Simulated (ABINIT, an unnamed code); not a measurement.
## Quasiparticle gap of SnS (Pnma) in ABINIT

Aim: the G0W0 gap of SnS (Pnma) on PBE, step by step.

Program: ABINIT 10.8.3. Level of theory: PBE and many-body steps on it, plane waves. Results are calculated unless marked as measured.

**The experiments to reproduce.**

- Gap 1.23 eV: lowest direct transition E1, y-polarised, valley on Gamma-Y; photoreflectance, Aspnes fit; 20 K; bulk crystal (exfoliated Bridgman single crystal) (“Linear dichroism of the optical properties of SnS and SnSe van der Waals crystals”, 2024, arxiv:2409.17412).

- Gap 1.39 eV: fundamental direct gap E0 on the Gamma-X line (zigzag direction), approximate; spectroscopic ellipsometry; 27 K; bulk crystal (single crystal, temperature-gradient growth) (“Anisotropic Behavior of Excitons in Single Crystal alpha-SnS”, 2020, arxiv:2007.03449).

- Gap 1.05 eV: indirect optical gap; diffuse reflectance UV-Vis spectroscopy; ceramic (sintered textured pellet) (“Topotactic anion-exchange in thermoelectric nanostructured layered tin chalcogenides with reduced selenium content”, 2018, pmc:5939836).

- Gap 1.07 eV: experimental band gap of bulk SnS, quoted; ceramic (bulk SnS from earlier work) (quoted in “Enhanced Thermoelectric Performance of Tin(II) Sulfide Thin Films Prepared by Aerosol Assisted Chemical Vapor Deposition”, 2023, pmc:10131136).

- Gap 1.09 eV: fundamental indirect gap at room temperature; optical absorption; 300 K; bulk crystal (exfoliated Bridgman single crystal) (“Linear dichroism of the optical properties of SnS and SnSe van der Waals crystals”, 2024, arxiv:2409.17412).

This is a selection; 5 further reports are not listed.

## (1) The structure

The structure is orthorhombic, space group Pnma (No. 62). The conventional cell has a = 11.200 Å, b = 3.987 Å, c = 4.334 Å, α = 90.00°, β = 90.00°, γ = 90.00°. Nearest to Sn lie 3 S at 2.63 to 2.67 Å. Nearest to S lie 3 Sn at 2.63 to 2.67 Å. Farther neighbours and most contacts between anions are not listed.

The cell and positions come from the Crystallography Open Database and are kept as given unless a step says otherwise.

## (2) Ground state

This step: ABINIT 10.8.3; DFT, PBE, plane waves, norm-conserving pseudopotentials.

The ground-state density comes first.

The input, run.abi:

```
acell 3*1.0 Angstrom
rprim 
  11.200000000000 0.000000000000 0.000000000000
  0.000000000000 3.987000000000 0.000000000000
  0.000000000000 0.000000000000 4.334000000000
ntypat 2
znucl 50 16
natom 8
typat 1 1 1 1 2 2 2 2
xred 
  0.119400000000 0.250000000000 0.119800000000
  0.380600000000 0.750000000000 0.619800000000
  0.619400000000 0.250000000000 0.380200000000
  0.880600000000 0.750000000000 0.880200000000
  0.850800000000 0.250000000000 0.479300000000
  0.649200000000 0.750000000000 0.979300000000
  0.350800000000 0.250000000000 0.020700000000
  0.149200000000 0.750000000000 0.520700000000
pp_dirpath "pseudos"
pseudos "Sn.upf, S.upf"
ecut 38
ngkpt 2 6 6
nshiftk 1
shiftk 0 0 0
kptopt 1
chksymbreak 0
nband 64
occopt 1
tolvrs 1e-10
nstep 60
prtwf 0
optforces 0
optstress 0
indata_prefix "in"
outdata_prefix "out"
tmpdata_prefix "tmp"
```

Command:

```console
> OMP_NUM_THREADS=1 mpirun -n 8 abinit run.abi > log
```

Numbers of over 12 decimals in the logs are rounded to 6 here.

Log:

```text
.Version 10.8.3 of ABINIT. v10.8.2 released Aug 2026.

 Symmetries : space group Pn m a (# 62); Bravais oP (primitive ortho.)
================================================================================
 Values of the parameters that define the memory need of the present run
     intxc =       0    ionmov =       0      iscf =       7    lmnmax =       6
     lnmax =       6     mgfft =     120  mpssoang =       3    mqgrid =    5874
     natom =       8  nloc_mem =       1    nspden =       1   nspinor =       1
    nsppol =       1      nsym =       8    n1xccc =    2501    ntypat =       2
    occopt =       1   xclevel =       2
-    mband =          64        mffmem =           1         mkmem =           4
       mpw =       14674          nfft =      259200          nkpt =          32
================================================================================
  Rough estimation (10% accuracy) of disk space for files :
================================================================================

--------------------------------------------------------------------------------
------------- Echo of variables that govern the present computation ------------
--------------------------------------------------------------------------------
 -outvars: echo values of preprocessed input variables --------
            acell      1.8897261259E+00  1.8897261259E+00  1.8897261259E+00 Bohr

      chksymbreak           0
             ecut      3.80000000E+01 Hartree
-          fftalg         312

              ixc     -101130
              kpt      0.00000000E+00  0.00000000E+00  0.00000000E+00
                       5.00000000E-01  0.00000000E+00  0.00000000E+00
                       0.00000000E+00  1.66666667E-01  0.00000000E+00
                       5.00000000E-01  1.66666667E-01  0.00000000E+00
                       0.00000000E+00  3.33333333E-01  0.00000000E+00
                       5.00000000E-01  3.33333333E-01  0.00000000E+00
                       0.00000000E+00  5.00000000E-01  0.00000000E+00
                       5.00000000E-01  5.00000000E-01  0.00000000E+00
                       0.00000000E+00  0.00000000E+00  1.66666667E-01
   [... 21 further rows ...]
                       0.00000000E+00  5.00000000E-01  5.00000000E-01
                       5.00000000E-01  5.00000000E-01  5.00000000E-01
         kptrlatt        2    0    0      0    6    0      0    0    6
          kptrlen      4.23298652E+01
P           mkmem           4
            natom           8
            nband          64
            ngfft         120      45      48
             nkpt          32
            nstep          60
             nsym           8
           ntypat           2
              occ      2.000000  2.000000  2.000000  2.000000  2.000000  2.000000
                       2.000000  2.000000  2.000000  2.000000  2.000000  2.000000
                       2.000000  2.000000  2.000000  2.000000  2.000000  2.000000
                       2.000000  2.000000  2.000000  2.000000  2.000000  2.000000
                       2.000000  2.000000  2.000000  2.000000  2.000000  2.000000
                       2.000000  2.000000  2.000000  2.000000  2.000000  2.000000
                       2.000000  2.000000  2.000000  2.000000  2.000000  2.000000
                       2.000000  2.000000  2.000000  2.000000  2.000000  2.000000
                       2.000000  2.000000  2.000000  2.000000  2.000000  2.000000
                       2.000000  2.000000  0.000000  0.000000  0.000000  0.000000
                       0.000000  0.000000  0.000000  0.000000
        optforces           0
        optstress           0
            prtwf           0
            rprim      1.1200000000E+01  0.0000000000E+00  0.0000000000E+00
[...]
spgroup          62

           tolvrs      1.00000000E-10

             xred      1.1940000000E-01  2.5000000000E-01  1.1980000000E-01
[...]
znucl       50.00000   16.00000

================================================================================

 chkinp: Checking input parameters for consistency.

================================================================================
== DATASET  1 ==================================================================
-   mpi_nproc: 8, omp_nthreads: 1 (-1 if OMP is not activated)

--- !DatasetInfo
iteration_state: {dtset: 1, }
dimensions: {natom: 8, nkpt: 32, mband: 64, nsppol: 1, nspinor: 1, nspden: 1, mpw: 14674, }
cutoff_energies: {ecut:  38.0, pawecutdg:  -1.0, }
electrons: {nelect:   1.12000000E+02, charge:   0.00000000E+00, occopt:   1.00000000E+00, tsmear:   1.00000000E-02, }

 Real(R)+Recip(G) space primitive vectors, cartesian coordinates (Bohr,Bohr^-1):
 R(1)= 21.1649326  0.0000000  0.0000000  G(1)=  0.0472480  0.0000000  0.0000000
 R(2)=  0.0000000  7.5343381  0.0000000  G(2)=  0.0000000  0.1327257  0.0000000
 R(3)=  0.0000000  0.0000000  8.1900730  G(3)=  0.0000000  0.0000000  0.1220990
 Unit cell volume ucvol=  1.3060198E+03 bohr^3
 Angles (23,13,12)=  9.00000000E+01  9.00000000E+01  9.00000000E+01 degrees

 getcut: wavevector=  0.0000  0.0000  0.0000  ngfft= 120  45  48
         ecut(hartree)=     38.000   => boxcut(ratio)=   2.04318

--- Pseudopotential description ------------------------------------------------
- Sn Generated using ONCVPSP code by D. R. Hamann
[...]
nproj     2     2     2
  pspatm : epsatm=    9.04179067
         --- l  ekb(1:nproj) -->
[...]
pspatm: atomic psp has been read  and splines computed

   1.62859931E+04                                ecore*ucvol(ha*bohr**3)
--------------------------------------------------------------------------------

_setup2: Arith. and geom. avg. npw (full set) are   14611.625   14611.605

================================================================================

--- !BeginCycle
iteration_state: {dtset: 1, }
solver: {iscf: 7, nstep: 60, nline: 4, wfoptalg: 0, }
tolerances: {tolvrs: 1.00E-10, }

     iter   Etot(hartree)      deltaE(h)  residm     vres2
 ETOT  1  -926.64692615393    -9.266E+02 3.911E-01 7.414E+02
 ETOT  2  -930.36209346719    -3.715E+00 3.177E-02 2.634E+02
 ETOT  3  -930.39657193977    -3.448E-02 2.449E-02 2.162E+00
 ETOT  4  -930.39678943912    -2.175E-04 1.016E-02 4.850E-01
 ETOT  5  -930.39684771831    -5.828E-05 4.644E-03 3.703E-02
 ETOT  6  -930.39685568153    -7.963E-06 1.442E-03 2.166E-03
 ETOT  7  -930.39685584779    -1.663E-07 2.523E-03 6.428E-05
 ETOT  8  -930.39685585260    -4.810E-09 2.217E-03 1.772E-06
 ETOT  9  -930.39685585285    -2.414E-10 3.731E-04 1.216E-07
 ETOT 10  -930.39685585285    -2.387E-12 6.465E-04 6.745E-09
 ETOT 11  -930.39685585287    -1.864E-11 1.191E-04 1.231E-09
 ETOT 12  -930.39685585285     1.353E-11 1.751E-04 3.864E-11

 At SCF step   12       vres2   =  3.86E-11 < tolvrs=  1.00E-10 =>converged.

--- !ResultsGS
iteration_state: {dtset: 1, }
comment   : Summary of ground state results
lattice_vectors:
- [ 21.1649326,   0.0000000,   0.0000000, ]
- [  0.0000000,   7.5343381,   0.0000000, ]
- [  0.0000000,   0.0000000,   8.1900730, ]
lattice_lengths: [  21.16493,    7.53434,    8.19007, ]
lattice_angles: [ 90.000,  90.000,  90.000, ] # degrees, (23, 13, 12)
lattice_volume:   1.3060198E+03
convergence: {deltae:  1.353E-11, res2:  3.864E-11, residm:  1.751E-04, diffor:  0.000E+00, }
etotal    :  -9.30396856E+02
entropy   :   0.00000000E+00
fermie    :   2.37518445E-01
cartesian_stress_tensor: null
pressure_GPa: null
xred      :
- [  1.1940E-01,   2.5000E-01,   1.1980E-01, Sn]
- [  3.8060E-01,   7.5000E-01,   6.1980E-01, Sn]
- [  6.1940E-01,   2.5000E-01,   3.8020E-01, Sn]
- [  8.8060E-01,   7.5000E-01,   8.8020E-01, Sn]
- [  8.5080E-01,   2.5000E-01,   4.7930E-01,  S]
- [  6.4920E-01,   7.5000E-01,   9.7930E-01,  S]
- [  3.5080E-01,   2.5000E-01,   2.0700E-02,  S]
- [  1.4920E-01,   7.5000E-01,   5.2070E-01,  S]
cartesian_forces: null
force_length_stats: {min: null, max: null, mean: null, }

 Integrated electronic density in atomic spheres:
 ------------------------------------------------
 Atom  Sphere_radius  Integrated_density
[...]
================================================================================

 ----iterations are completed or convergence reached----

 Mean square residual over all n,k,spin=   20.419E-08; max=  17.510E-05
 reduced coordinates (array xred) for    8 atoms
[...]
0.880600000000      0.750000000000      0.880200000000
       0.850800000000      0.250000000000      0.479300000000
       0.649200000000      0.750000000000      0.979300000000
       0.350800000000      0.250000000000      0.020700000000
       0.149200000000      0.750000000000      0.520700000000
 rms dE/dt=  0.0000E+00; max dE/dt=  0.0000E+00; dE/dt below (all hartree)
    1       0.000000000000      0.000000000000      0.000000000000
    2       0.000000000000      0.000000000000      0.000000000000
    3       0.000000000000      0.000000000000      0.000000000000
    4       0.000000000000      0.000000000000      0.000000000000
    5       0.000000000000      0.000000000000      0.000000000000
    6       0.000000000000      0.000000000000      0.000000000000
    7       0.000000000000      0.000000000000      0.000000000000
    8       0.000000000000      0.000000000000      0.000000000000

 cartesian coordinates (angstrom) at end:
    1      1.337280     0.996750     0.519213
    2      4.262720     2.990250     2.686213
    3      6.937280     0.996750     1.647787
    4      9.862720     2.990250     3.814787
    5      9.528960     0.996750     2.077286
    6      7.271040     2.990250     4.244286
    7      3.928960     0.996750     0.089714
    8      1.671040     2.990250     2.256714
 length scales=  1.889726125908  1.889726125908  1.889726125908 bohr
              =  1.000000000000  1.000000000000  1.000000000000 angstroms
 prteigrs : about to open file out_EIG
 Fermi (or HOMO) energy (hartree) =   0.23752   Average Vxc (hartree)=  -0.37072
 Eigenvalues (hartree) for nkpt=  32  k points:
 kpt#   1, nband= 64, wtk=  0.01389, kpt=  0.0000  0.0000  0.0000 (reduced coord)
  -4.51384   -4.51383   -4.51383   -4.51383   -2.88903   -2.88902   -2.88902   -2.88902
  -2.88874   -2.88874   -2.88873   -2.88873   -2.88715   -2.88715   -2.88713   -2.88712
  -0.54386   -0.54320   -0.54306   -0.54277   -0.54258   -0.54237   -0.54237   -0.54226
  -0.54217   -0.54214   -0.54205   -0.54167   -0.54152   -0.54134   -0.54057   -0.54053
  -0.54016   -0.54009   -0.53991   -0.53945   -0.26985   -0.25799   -0.22349   -0.20529
  -0.02695    0.01278    0.03493    0.06697    0.06772    0.10582    0.10951    0.11248
   0.12250    0.12396    0.15043    0.16106    0.16918    0.19561    0.21013    0.21977
   0.27390    0.34707    0.34870    0.35116    0.36259    0.37645    0.39139    0.42337
 prteigrs : prtvol=0 or 1, do not print more k-points.

--- !EnergyTerms
iteration_state     : {dtset: 1, }
comment             : Components of total free energy in Hartree
kinetic             :  3.23234406290417E+02
hartree             :  3.24086225441943E+02
xc                  : -1.20575009056154E+02
Ewald energy        : -4.84491846289142E+02
psp_core            :  1.24699433229705E+01
local_psp           : -9.67280625634487E+02
non_local_psp       : -1.78399499284006E+01
total_energy        : -9.30396855852854E+02
total_energy_eV     : -2.53173882066583E+04
band_energy         : -1.25511334361091E+02

== END DATASET(S) ==============================================================
================================================================================

 -outvars: echo values of variables after computation  --------
           etotal     -9.3039685585E+02
            nband          64
             nkpt          32
          spgroup          62
 [... the other variables as echoed above ...]

 Calculation completed.
```

It took 2.8 min on 8 MPI ranks of AMD EPYC 9R45, shared host; peak memory 1.5 GiB.

Numbers from this step:

```
total energy               : -25317.3882 eV
gap                        : 0.8438 eV
k of the valence top       : 0.5, 0, 0.5
k of the conduction bottom : 0, 0.3333, 0
least direct gap           : 0.9799 eV
```

The gap is indirect, with the least direct gap 0.14 eV higher.

(Part 1 of 3 ends here.)

[Paths, hosts, dates, memory and timing lines, banners, echoed tables and standing remarks are left out of the program output.]

[Logs are printed without paths, hosts, clocks, repeated set-up lines and the standing remarks that a program may print on its own settings, such as how far it seeks lower states.]

[Runs of the session that timed out or met a known fault of the program may be left out.]

[Hosts, paths, dates, database ids (printed as entryN), source tags and the programs' standing remarks are cut or masked in the printed files.]

[G0W0 gaps are taken among the corrected bands and points alone; a level outside them can change the order at an edge.]

[Where the unnamed code stands beside ABINIT at settings called matched, ABINIT's density can come from a denser mesh and the files from another edition; pairs whose starting gaps differed by over 0.03 eV were left out, so agreement reads better than it is.]
